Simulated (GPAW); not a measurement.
## Angle-resolved view of monolayer T-TaS2, strain -1 %

Wanted: the bands by layer, the work function or ionisation potential, and valence spectra of monolayer T-TaS2, strain -1 %. The plain 1×1 cell leaves out the charge-density wave that the real sheet forms. Spin–orbit coupling is left out of the bands unless a step names it.

Main program and level: GPAW 26.7.0; DFT, PBEsol, PAW datasets of GPAW, plane waves, scalar-relativistic.

## 1. Set-up

The cell holds 3 atoms: 2 S and 1 Ta. Its edges and angles: a = 3.317 Å, b = 3.317 Å, c = 17.930 Å, α = 90.0°, β = 90.0°, γ = 120.0°. It derives from TaS2. How the cell was made: sheets cut from a layered crystal; 1 sheet; biaxial strain (%): -1. Regions: L1, 1 atom (1 S); L2, 1 atom (1 Ta); L3, 1 atom (1 S). Vacuum lies along c.

As a file:

```xyz
3
Lattice="3.3165 0.0000 0.0000 -1.6583 2.8722 0.0000 0.0000 0.0000 17.9300" Properties=species:S:1:pos:R:3
S     0.0000    1.9148   10.4300
Ta    0.0000    0.0000    8.9650
S     1.6583    0.9574    7.5000
```

## 2. Relaxing the atoms

The cut or typed positions aren't at rest, and spectra shift with geometry, so the relaxation comes first.

The input, run.py:

```python
import json
import numpy as np
from ase import Atoms
from ase.parallel import paropen
from gpaw import GPAW, PW, FermiDirac, Mixer, MixerDif, setup_paths
from ase.constraints import FixAtoms
from ase.optimize import BFGS

setup_paths.insert(0, '.')
atoms = Atoms(['S', 'Ta', 'S'],
              cell=[[3.3165, 0.0, 0.0], [-1.65825, 2.872173, 0.0], [0.0, 0.0, 17.93]],
              scaled_positions=[[0.333333, 0.666667, 0.581707], [0.0, 0.0, 0.5], [0.666667, 0.333333, 0.418293]],
              pbc=(True, True, True),
              magmoms=[0.0, -0.6, 0.0])
params = dict(mode=PW(420),
              xc='PBEsol',
              kpts={'size': (6, 6, 1), 'gamma': True},
              occupations=FermiDirac(0.02),
              nbands=-8,
              maxiter=200,
              txt='gs.txt',
              mixer=MixerDif(0.05, 8, 80))
atoms.calc = calc = GPAW(**params)
opt = BFGS(atoms, trajectory='relax.traj', logfile='relax.log')
done = opt.run(fmax=0.03, steps=45)
atoms.get_potential_energy()
ef = calc.get_fermi_level()
nk, ns = len(calc.get_ibz_k_points()), calc.get_number_of_spins()
out = dict(free=atoms.get_potential_energy(force_consistent=True), ef=ef, nel=calc.get_number_of_electrons(), cell=atoms.cell[:], frac=atoms.get_scaled_positions(wrap=False),
           eig=[[calc.get_eigenvalues(k, s) for k in range(nk)] for s in range(ns)], forces=atoms.get_forces(apply_constraint=False), moments=atoms.get_magnetic_moments(), done=bool(done))
out['v'] = calc.get_electrostatic_potential().mean(axis=(0, 1))
with paropen('out.json', 'w') as f:
    json.dump(out, f, default=lambda a: a.tolist())
```

On the command line:

```bash
$ gpaw-setup -f PBEsol S > setup.log
$ gpaw-setup -f PBEsol Ta > setup.log
$ OMP_NUM_THREADS=1 mpirun -n 4 gpaw python run.py > run.log
```

Numbers of over 12 decimals in the logs are rounded to 6 here.

What it wrote:

```text
__  _  _
 | _ |_)|_||  |
 |__||  | ||/\| - 26.7.0

units:  Angstrom and eV
cores:  4
OpenMP: True

Versions:

Paths:

Git-hashes:

OMP_NUM_THREADS: 1

Environment variables:
  GPAW_CPUPY:          False
  GPAW_DEBUG:          False
  GPAW_MPI_BACKEND:    cgpaw
  GPAW_MPI_OPTIONS:    None
  GPAW_NO_C_EXTENSION: False
  GPAW_NO_GPU_MPI:     False
  GPAW_TRACE:          False
  GPAW_USE_GPUS:       False

Input parameters:
  mode=PW(ecut=420.0),
  kpts=MonkhorstPack(size=(6, 6, 1), gamma=True),
  maxiter=200,
  mixer=Pulay(name='pulay', nmaxold=8, beta=0.05, weight=80, sigma=0.015, g_ss=None),
  nbands=-8,
  occupations=Occupations(name='fermi-dirac', width=0.02, fixmagmom=False),
  xc=XC(name='PBEsol')

Diagonalizing LCAO Hamiltonian
Converting LCAO to pw mode

         S

       Ta
            S

Atoms  # Å, Bohr magnetons
|   | symbol |         x |        y |         z |    initial magnetic moments |
|---|--------|-----------|----------|-----------|-----------------------------|
| 0 |      S | -0.000002 | 1.914783 | 10.430007 | ( 0.0000,  0.0000,  0.0000) |
| 1 |     Ta |  0.000000 | 0.000000 |  8.965000 | ( 0.0000,  0.0000, -0.6000) |
| 2 |      S |  1.658252 | 0.957390 |  7.499993 | ( 0.0000,  0.0000,  0.0000) |

Unit cell  # Å
| periodic |         x |        y |         z |   lengths |     angles |
|----------|-----------|----------|-----------|-----------|------------|
|      yes |  3.316500 | 0.000000 |  0.000000 |  3.316500 |  90.000000 |
|      yes | -1.658250 | 2.872173 |  0.000000 |  3.316500 |  90.000000 |
|      yes |  0.000000 | 0.000000 | 17.930000 | 17.930000 | 120.000002 |

Number of symmetries: 2
Symmetry operations  # r_c * U_cc + t_c -> r_c
|   | kind |            matrix            |
|---|------|------------------------------|
| 0 |  E   |  1, 0, 0,  0, 1, 0,  0, 0, 1 |
| 1 |  i   | -1, 0, 0,  0,-1, 0,  0, 0,-1 |

BZ-sampling:
  Number of BZ points: 36
  Number of IBZ points: 20

  Monkhorst-Pack size: [6, 6, 1]
  Monkhorst-Pack shift: [0.083333, 0.083333, 0.0]

K-points  # in reciprocal-cell coordinates
|     |                                coordinates |     weight |
|-----|--------------------------------------------|------------|
|   0 | (  0.00000000,   0.00000000,   0.00000000) | 0.02777778 |
|   1 | (  0.00000000,   0.16666667,   0.00000000) | 0.05555556 |
|   2 | (  0.00000000,   0.33333333,   0.00000000) | 0.05555556 |
|   3 | (  0.00000000,   0.50000000,   0.00000000) | 0.02777778 |
|   4 | (  0.16666667,  -0.33333333,   0.00000000) | 0.05555556 |
|   5 | (  0.16666667,  -0.16666667,   0.00000000) | 0.05555556 |
|   6 | (  0.16666667,   0.00000000,   0.00000000) | 0.05555556 |
|   7 | (  0.16666667,   0.16666667,   0.00000000) | 0.05555556 |
|   8 | (  0.16666667,   0.33333333,   0.00000000) | 0.05555556 |
|   9 | (  0.16666667,   0.50000000,   0.00000000) | 0.05555556 |
| ... |                                            |            |
|  19 | (  0.50000000,   0.50000000,   0.00000000) | 0.02777778 |

Plane wave coefficients: 3365
Cutoff: 420.0 eV

Spin-components: 2 (collinear spins)
Bands:           21
Projectors:      16
Spin-degeneracy: 1
Datatype:        complex128

  Storage: CPU
  Wave functions: 45_144_960 bytes (11_286_240 per core)
  Projectors: 24_722_240 bytes (6_180_560 per core)

Parallelization:
  kpt:    4
  domain: 1
  band:   1

Density:
  Valence electrons: 25.0
  Components: 2
  Grid points: [16 16 90]
  Charge: 0.0  # |e|

Potential:
  Grid points: [16 16 90]

species:
  S:
    name:    Sulfur
    Z:       16.0
    valence: 6
    core:    10
    charge:  0.0  # [|e|]
    compensation charges:
      type: gauss
      rc: 0.24  # [Å]
      lmax: 2
    cutoffs:
      filter: 1.77  # [Å]
      core: 1.66  # [Å]
    projectors
    | kind |    occ | energy [eV] | rcut [Å] |
    |------|--------|-------------|----------|
    |   3s |  2.000 |     -17.192 |    0.974 |
    |   3p |  4.000 |      -6.978 |    0.979 |
    |    s |        |      10.020 |    0.974 |
    |    p |        |      20.234 |    0.979 |
    |    d |        |       0.000 |    0.900 |

    Using partial waves for S as LCAO basis

  Ta:
    name:    Tantalum
    Z:       73.0
    valence: 13
    core:    60
    charge:  0.0  # [|e|]
    compensation charges:
      type: gauss
      rc: 0.42  # [Å]
      lmax: 2
    cutoffs:
      filter: 2.36  # [Å]
      core: 3.45  # [Å]
    projectors
    | kind |    occ | energy [eV] | rcut [Å] |
    |------|--------|-------------|----------|
    |   5s |  2.000 |     -72.818 |    1.365 |
    |   6s |  2.000 |      -5.457 |    1.365 |
    |   5p |  6.000 |     -39.444 |    1.349 |
    |   6p |  0.000 |      -1.369 |    1.349 |
    |   5d |  3.000 |      -3.632 |    1.307 |
    |    d |        |      23.579 |    1.307 |

    Using partial waves for Ta as LCAO basis

Reference energy: -445726.538969  # eV

eigensolver:
  PPCG
  Converge bands: occupied
  niter=2

density mixing:
  Pulay-Mixer
  Linear mixing parameters: 0.05
  Old densities: 8
  Fourier metric: weight=80, sigma=0.015

occupation numbers:
  Fermi-Dirac:
    width: 0.0200  # eV

poisson solver:
  ecut: 3360.0  # eV

xc functional:
  name: PBEsol with 2 nearest neighbor stencil

Initialization done in: 1.368 s

convergence criteria:
- Maximum [total energy] change in last 3 cyles: 0.0005 eV / valence electron
- Maximum integral of absolute [dens]ity change: 0.0001 electrons / valence electron
- Maximum integral of absolute [eigenst]ate change: 4e-08 eV^2 / valence electron
maximum number of iterations: 200

SCF iterations
|iter     |     time |      energy | eigst |  dens |  magmom |
|---------|----------|-------------|-------|-------|---------|
|iter:   1|       0s |  -22.795584 | +0.29 |       |  -0.5989|
|iter:   2|       1s |  -22.763088 | -1.04 | -1.07 |  -0.5870|
|iter:   3|       2s |  -22.418130 | -1.55 | -1.09 |  -0.4976|
|iter:   4|       3s |  -22.378932 | -2.28 | -1.30 |  -0.4459|
|iter:   5|       5s |  -22.378068 | -2.15 | -1.39 |  -0.2956|
|iter:   6|       6s |  -22.379693c| -2.86 | -1.68 |  -0.2811|
|iter:   7|       7s |  -22.379806c| -3.03 | -1.66 |  -0.1333|
|iter:   8|       8s |  -22.379958c| -3.88 | -2.22 |  -0.1263|
|iter:   9|       9s |  -22.380695c| -4.07 | -2.25 |  -0.0718|
|iter:  10|      10s |  -22.380747c| -5.19 | -2.67 |  -0.0702|
|iter:  11|      12s |  -22.380930c| -5.39 | -2.67 |  -0.0537|
|iter:  12|      13s |  -22.381039c| -5.34 | -2.81 |  -0.0347|
|iter:  13|      14s |  -22.381004c| -6.28 | -3.12 |  -0.0419|
|iter:  14|      15s |  -22.381093c| -5.19 | -3.02 |  -0.0122|
[...]
| 0.000000 | 0.000000 | -0.000003 |  # S    2

Fermi level: -0.524
Eigenvalues  # (at kpt = [0.000, 0.000, 0.000])
| band index |      eig [eV] | occ [0-1] |      eig [eV] | occ [0-1] |
|------------|---------------|-----------|---------------|-----------|
[...]
|        ... |               |           |               |           |
[...]
No gap
No difference between direct/indirect transitions

Forces  # eV/Ang
|        x |        y |        z |
|----------|----------|----------|
|  0.00000 |  0.00000 |  0.81440 |  # S    0
|  0.00000 |  0.00000 |  0.00000 |  # Ta   1
| -0.00000 | -0.00000 | -0.81440 |  # S    2

Force computation time: 0.095  # s

         S

       Ta
            S

Atoms  # Å, Bohr magnetons
|   | symbol |         x |         y |         z |    initial magnetic moments |
|---|--------|-----------|-----------|-----------|-----------------------------|
| 0 |      S | -0.000000 |  1.914783 | 10.491061 | ( 0.0000,  0.0000, -0.0000) |
| 1 |     Ta |  0.000000 | -0.000000 |  8.965000 | ( 0.0000,  0.0000, -0.0000) |
| 2 |      S |  1.658250 |  0.957390 |  7.438939 | ( 0.0000,  0.0000, -0.0000) |

Unit cell  # Å
| periodic |         x |        y |         z |   lengths |     angles |
|----------|-----------|----------|-----------|-----------|------------|
|      yes |  3.316500 | 0.000000 |  0.000000 |  3.316500 |  90.000000 |
|      yes | -1.658250 | 2.872173 |  0.000000 |  3.316500 |  90.000000 |
|      yes |  0.000000 | 0.000000 | 17.930000 | 17.930000 | 120.000002 |

Initialization done in: 0.341 s

convergence criteria:
- Maximum [total energy] change in last 3 cyles: 0.0005 eV / valence electron
- Maximum integral of absolute [dens]ity change: 0.0001 electrons / valence electron
- Maximum integral of absolute [eigenst]ate change: 4e-08 eV^2 / valence electron
maximum number of iterations: 200

SCF iterations
|iter     |     time |      energy | eigst |  dens |  magmom |
|---------|----------|-------------|-------|-------|---------|
|iter:   1|      37s |  -22.630545 | -1.54 |       |  -0.0000|
|iter:   2|      38s |  -22.583362 | -3.44 | -1.71 |  -0.0000|
|iter:   3|      39s |  -22.497378 | -2.30 | -1.82 |  -0.0000|
|iter:   4|      40s |  -22.499959 | -2.77 | -2.02 |  -0.0000|
|iter:   5|      41s |  -22.456663 | -2.40 | -2.07 |  -0.0000|
|iter:   6|      42s |  -22.453835 | -3.43 | -2.33 |  -0.0000|
[...]
|iter:  12|      48s |  -22.450476c| -7.56c| -4.54c|  -0.0001|

Converged in 12 steps
SCF loop duration: 12.649 s (1.054 s/step)
Energy contributions relative to reference atoms: (reference = -445726.538969)

Energy contributions:
  Kinetic:          22.255546
  Coulomb:         -23.729390
  Zero:             -0.169384
  External:          0.000000
  Xc:              -20.803315
  Entropy:          -0.007865
  Spinorbit:         0.000000
  ----------------------------
  Free energy:     -22.454408
  Extrapolated:    -22.450476

dipole moment: (-5.961552, -10.325711, 0.000112)  # |e|*Ang

Total magnetic moment: (0.000000, 0.000000, -0.000064)

Local magnetic moments
|        x |        y |         z |
|----------|----------|-----------|
| 0.000000 | 0.000000 | -0.000004 |  # S    0
| 0.000000 | 0.000000 | -0.000034 |  # Ta   1
| 0.000000 | 0.000000 | -0.000004 |  # S    2

Fermi level: -0.584
Eigenvalues  # (at kpt = [0.000, 0.000, 0.000])
| band index |      eig [eV] | occ [0-1] |      eig [eV] | occ [0-1] |
|------------|---------------|-----------|---------------|-----------|
[...]
|        ... |               |           |               |           |
[...]
No gap
No difference between direct/indirect transitions

Forces  # eV/Ang
|        x |        y |        z |
|----------|----------|----------|
|  0.00001 |  0.00001 |  0.14176 |  # S    0
|  0.00000 |  0.00000 |  0.00000 |  # Ta   1
| -0.00001 | -0.00001 | -0.14176 |  # S    2

Force computation time: 0.095  # s

         S

       Ta
            S

Atoms  # Å, Bohr magnetons
|   | symbol |         x |         y |         z |    initial magnetic moments |
|---|--------|-----------|-----------|-----------|-----------------------------|
| 0 |      S | -0.000000 |  1.914783 | 10.500632 | ( 0.0000,  0.0000, -0.0000) |
| 1 |     Ta |  0.000000 | -0.000000 |  8.965000 | ( 0.0000,  0.0000, -0.0000) |
| 2 |      S |  1.658250 |  0.957390 |  7.429368 | ( 0.0000,  0.0000, -0.0000) |

Unit cell  # Å
| periodic |         x |        y |         z |   lengths |     angles |
|----------|-----------|----------|-----------|-----------|------------|
|      yes |  3.316500 | 0.000000 |  0.000000 |  3.316500 |  90.000000 |
|      yes | -1.658250 | 2.872173 |  0.000000 |  3.316500 |  90.000000 |
|      yes |  0.000000 | 0.000000 | 17.930000 | 17.930000 | 120.000002 |

Initialization done in: 0.338 s

convergence criteria:
- Maximum [total energy] change in last 3 cyles: 0.0005 eV / valence electron
- Maximum integral of absolute [dens]ity change: 0.0001 electrons / valence electron
- Maximum integral of absolute [eigenst]ate change: 4e-08 eV^2 / valence electron
maximum number of iterations: 200

SCF iterations
|iter     |     time |      energy | eigst |  dens |  magmom |
|---------|----------|-------------|-------|-------|---------|
|iter:   1|      50s |  -22.460018c| -2.89 |       |  -0.0001|
|iter:   2|      51s |  -22.457716c| -4.80 | -2.37 |  -0.0001|
|iter:   3|      52s |  -22.454284c| -3.81 | -2.50 |  -0.0001|
|iter:   4|      53s |  -22.452459c| -4.12 | -2.70 |  -0.0001|
|iter:   5|      54s |  -22.452066c| -4.53 | -3.17 |  -0.0001|
|iter:   6|      55s |  -22.451844c| -4.68 | -3.03 |  -0.0001|
|iter:   7|      56s |  -22.451840c| -6.52 | -3.46 |  -0.0001|
|iter:   8|      58s |  -22.451833c| -6.52 | -3.51 |  -0.0002|
|iter:   9|      59s |  -22.451832c| -6.44 | -3.87 |  -0.0002|
|iter:  10|      60s |  -22.451832c| -7.08 | -4.29c|  -0.0002|
|iter:  11|      61s |  -22.451832c| -7.90c| -4.48c|  -0.0002|

Converged in 11 steps
SCF loop duration: 12.171 s (1.106 s/step)
Energy contributions relative to reference atoms: (reference = -445726.538969)

Energy contributions:
  Kinetic:          20.847288
  Coulomb:         -22.559027
  Zero:             -0.166914
  External:          0.000000
  Xc:              -20.569134
  Entropy:          -0.008089
  Spinorbit:         0.000000
  ----------------------------
  Free energy:     -22.455876
  Extrapolated:    -22.451832

dipole moment: (-5.962204, -10.326840, 0.000030)  # |e|*Ang

Total magnetic moment: (0.000000, 0.000000, -0.000237)

Local magnetic moments
|        x |        y |         z |
|----------|----------|-----------|
| 0.000000 | 0.000000 | -0.000018 |  # S    0
| 0.000000 | 0.000000 | -0.000120 |  # Ta   1
| 0.000000 | 0.000000 | -0.000018 |  # S    2

Fermi level: -0.600
Eigenvalues  # (at kpt = [0.000, 0.000, 0.000])
| band index |      eig [eV] | occ [0-1] |      eig [eV] | occ [0-1] |
|------------|---------------|-----------|---------------|-----------|
[...]
|        ... |               |           |               |           |
[...]
|         13 |        -0.572 |     0.204 |        -0.573 |     0.205 |
|         14 |        -0.399 |     0.000 |        -0.400 |     0.000 |
|         15 |         3.394 |     0.000 |         3.394 |     0.000 |
|         16 |         3.394 |     0.000 |         3.394 |     0.000 |
|         17 |         3.762 |     0.000 |         3.762 |     0.000 |
|         18 |         4.053 |     0.000 |         4.053 |     0.000 |
|         19 |         4.712 |     0.000 |         4.712 |     0.000 |
|         20 |         4.858 |     0.000 |         4.858 |     0.000 |

No gap
No difference between direct/indirect transitions

Forces  # eV/Ang
|        x |        y |        z |
|----------|----------|----------|
| -0.00000 |  0.00001 |  0.01410 |  # S    0
|  0.00000 |  0.00000 |  0.00000 |  # Ta   1
|  0.00000 | -0.00001 | -0.01410 |  # S    2

Force computation time: 0.094  # s
```

Elapsed: 65 s, on 4 MPI ranks of Arm Neoverse V1, shared host.

Relaxation path:

| step | energy less that of the first step (eV) | largest force (eV/Å) |
| --- | --- | --- |
| 1 | 0.0000 | 1.0949 |
| 2 | -0.0298 | 0.8144 |
| 3 | -0.0694 | 0.1418 |
| 4 | -0.0707 | 0.0141 |

The atoms that moved most (Å):

```csv
atom,dx,dy,dz,length
S1,0.000,0.000,0.071,0.071
S3,0.000,0.000,-0.071,0.071
```

Final coordinates:

```xyz
3
Lattice="3.3165 0.0000 0.0000 -1.6583 2.8722 0.0000 0.0000 0.0000 17.9300" Properties=species:S:1:pos:R:3
S     0.0000    1.9148   10.5006
Ta    0.0000    0.0000    8.9650
S     1.6583    0.9574    7.4294
```

Numbers from this step:

- free energy: -22.46 eV
- Fermi energy: -0.5997 eV
- work function, upper face: 4.937 eV
- work function, lower face: 4.937 eV

The relaxation ends 24 meV an atom lower, with a reported largest force of 0.014 eV/Å.

(Continued in part 2 of 3.)

[Logs are printed without paths, hosts, clocks, repeated set-up lines and the standing remarks that a program may print on its own settings, such as how far it seeks lower states.]

[Hosts, paths, dates, database ids (printed as entryN), source tags and the programs' standing remarks are cut or masked in the printed files.]

[Maps of the electrostatic potential energy from the unnamed code leave out the sawtooth potential of an applied field or a dipole correction, so their vacuum need not be flat; work functions include it.]
